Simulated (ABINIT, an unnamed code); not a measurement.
# GaN (F-43m): G0W0 on several meshes in ABINIT, part 2 of 2

Aim: the GW shift of GaN (F-43m) against the k mesh.

ABINIT 10.8.3.22 (patched build); LDA and many-body steps on it, plane waves. Known limits of the many-body steps: not at the basis limit; exchange with frozen shells missing; no spin-orbit coupling; coarse k mesh.

So far. Step 4 (4×4×4): The gap on the mesh goes from 1.77 eV to 2.25 eV, a correction of +0.48 eV. Step 5 (Empty states on the mesh, 6×6×6 mesh, 40 bands): On this mesh the gap is 1.770 eV.

## 7. 6×6×6

This step: G0W0 on LDA, plane waves, norm-conserving pseudopotentials.

The input, run.abi:

```
acell 3*1.0 Angstrom
rprim 
  0.000000000000 2.253500607500 2.253500607500
  2.253500607500 0.000000000000 2.253500607500
  2.253500607500 2.253500607500 0.000000000000
ntypat 2
znucl 31 7
natom 2
typat 1 2
xred 
  0.000000000000 0.000000000000 0.000000000000
  0.750000000000 0.750000000000 0.750000000000
pp_dirpath "pseudos"
pseudos "Ga.upf, N.upf"
ecut 36
ngkpt 6 6 6
nshiftk 1
shiftk 0 0 0
kptopt 1
chksymbreak 0
istwfk *1
occopt 1
irdwfk 1
optdriver 4
nband 36
gwcalctyp 0
ecutsigx 36
symsigma 1
nkptgw 1
kptgw 
  0.0000000000 0.0000000000 0.0000000000
bdgw 
  7 13
ecuteps 5.2
irdscr 1
ppmodel 1
indata_prefix "in"
outdata_prefix "out"
tmpdata_prefix "tmp"
```

Launch:

```sh
$ abinit run.abi > log
```

Numbers of over 12 decimals in the logs are rounded to 6 here.

The log of the run:

```text
.Version 10.8.3.22 of ABINIT. v10.8.2 released Aug 2026.

 Symmetries : space group F-4 3 m (#216); Bravais cF (face-center cubic)
[... echo of the input left out ...]
== DATASET  1 ==================================================================
-   mpi_nproc: 1, omp_nthreads: -1 (-1 if OMP is not activated)

--- !DatasetInfo
iteration_state: {dtset: 1, }
dimensions: {natom: 2, nkpt: 16, mband: 36, nsppol: 1, nspinor: 1, nspden: 1, mpw: 1639, }
cutoff_energies: {ecut:  36.0, pawecutdg:  -1.0, }
electrons: {nelect:   1.80000000E+01, charge:   0.00000000E+00, occopt:   1.00000000E+00, tsmear:   1.00000000E-02, }

 SIGMA: Calculation of the GW corrections

 Based on a program developped by R.W. Godby, V. Olevano, G. Onida, and L. Reining.
 Incorporated in ABINIT by V. Olevano, G.-M. Rignanese, and M. Torrent.
.Using double precision arithmetic ; gwpc =  8

[... cell and pseudopotentials left out ...]
--------------------------------------------------------------------------------

 ==== K-mesh for the wavefunctions ====
 Number of points in the irreducible wedge :    16
[... list of points left out ...]
 Together with 24 symmetry operations and time-reversal symmetry
 yields   216 points in the full Brillouin Zone.

 ==== Q-mesh for screening function ====
 Number of points in the irreducible wedge :    16
[... list of points left out ...]
 Together with 24 symmetry operations and time-reversal symmetry
 yields   216 points in the full Brillouin Zone.

 vcoul_init : cutoff-mode = AUXILIARY_FUNCTION
 q-points for optical limit:   1
     1)      0.000010    0.000020    0.000030
 setmesh: FFT mesh size selected  =    36x   36x   36
          total number of points  =        46656

 Number of electrons calculated from density =   18.0000; Expected =   18.0000
[...]
number of q-points in BZ                          216
 number of frequencies for dSigma/dE                 9
 frequency step for dSigma/dE [eV]                0.25
 number of omega for Sigma on real axis              0
 max omega for Sigma on real axis  [eV]           0.00
 zcut for avoiding poles [eV]                     0.10

 EPSILON^-1 parameters (SCR file):
 dimension of the eps^-1 matrix on file             89
 dimension of the eps^-1 matrix used                89
 number of plane-waves for wavefunctions          1639
 number of bands                                    36
 number of q-points in IBZ                          16
 number of frequencies                               2
 number of real frequencies                          1
 number of imag frequencies                          1

 matrix elements of self-energy operator (all in [eV])

 Perturbative Calculation

--- !SelfEnergy_ee
iteration_state: {dtset: 1, }
kpoint     : [   0.000,    0.000,    0.000, ]
spin       : 1
KS_gap     :    1.770
QP_gap     :    2.307
Delta_QP_KS:    0.538
data: !SigmaeeData |
     Band     E0 <VxcDFT>   SigX SigC(E0)      Z dSigC/dE  Sig(E)    E-E0       E
        7   4.956 -18.186 -21.211   3.317   0.794  -0.260 -17.954   0.232   5.187
        8   4.956 -18.186 -21.211   3.317   0.794  -0.260 -17.954   0.232   5.187
        9   4.956 -18.186 -21.211   3.317   0.794  -0.260 -17.954   0.232   5.187
       10   6.725 -14.267 -10.092  -3.234   0.818  -0.223 -13.497   0.769   7.495
       11  15.112 -12.747  -7.290  -4.401   0.833  -0.201 -11.868   0.879  15.991
       12  15.112 -12.747  -7.290  -4.401   0.833  -0.201 -11.868   0.879  15.991
       13  15.112 -12.747  -7.290  -4.401   0.833  -0.201 -11.868   0.879  15.991

== END DATASET(S) ==============================================================
================================================================================

 -outvars: echo values of variables after computation  --------
           etotal      0.0000000000E+00
            nband          36
             nkpt          16
          spgroup         216
 [... the other variables as echoed above ...]

 Calculation completed.
```

This step gave:

```
G0W0 gap on the points computed              : 2.308 eV
starting gap on the mesh                     : 1.770 eV
k of the valence top                         : 0, 0, 0
k of the conduction bottom                   : 0, 0, 0
Z at the valence top                         : 0.794
Z at the conduction bottom                   : 0.818
least direct G0W0 gap on the computed points : 2.308 eV
```

Against G0W0 in ABINIT (4×4×4 mesh, 36 bands, screening to 141.5 eV, Godby-Needs plasmon pole), the gap moves by +0.062 eV.

## 8. The runs together

```
  run   mesh  bands  screening cutoff (eV)  DFT gap (eV)  gap on the mesh (eV)  direct (eV)  ε∞ used
4×4×4  4×4×4     36                  141.5         1.770                 2.246        2.246     9.33
6×6×6  6×6×6     36                  141.5         1.770                 2.308        2.308     6.58
```

## 9. What came out

```
4×4×4        : 2.246 eV
6×6×6        : 2.308 eV
known limits : not at the basis limit; exchange with frozen shells missing; no spin-orbit coupling; coarse k mesh
```

6×6×6: +0.062 eV against 4×4×4. Bands and cutoff are finite, so the gap is not at the basis limit. The miss can reach some tenths of an eV and take either sign; the mesh is an error of its own. In the G0W0 runs levels were corrected at 1 k point alone, so a gap called «on the mesh» is the least over those, and an edge elsewhere would be missed. The 4×4×4 mesh is coarse for this cell, which bears on the long-range parts of exchange and screening. The norm-conserving file of at least one element keeps a d shell over frozen s and p shells of the same row. Exchange with those shells is missing from the self-energy, an error of 0.3 to 0.9 eV in cases checked, whose sign depends on which edge lies on those atoms. The many-body steps are scalar-relativistic: spin-orbit coupling is not in them.

[Paths, hosts, dates, memory and timing lines, banners, echoed tables and standing remarks are left out of the program output.]

[Logs are printed without paths, hosts, clocks, repeated set-up lines and the standing remarks that a program may print on its own settings, such as how far it seeks lower states.]

[Runs of the session that timed out or met a known fault of the program may be left out.]

[Hosts, paths, dates, database ids (printed as entryN), source tags and the programs' standing remarks are cut or masked in the printed files.]

[G0W0 gaps are taken among the corrected bands and points alone; a level outside them can change the order at an edge.]

[Where the unnamed code stands beside ABINIT at settings called matched, ABINIT's density can come from a denser mesh and the files from another edition; pairs whose starting gaps differed by over 0.03 eV were left out, so agreement reads better than it is.]
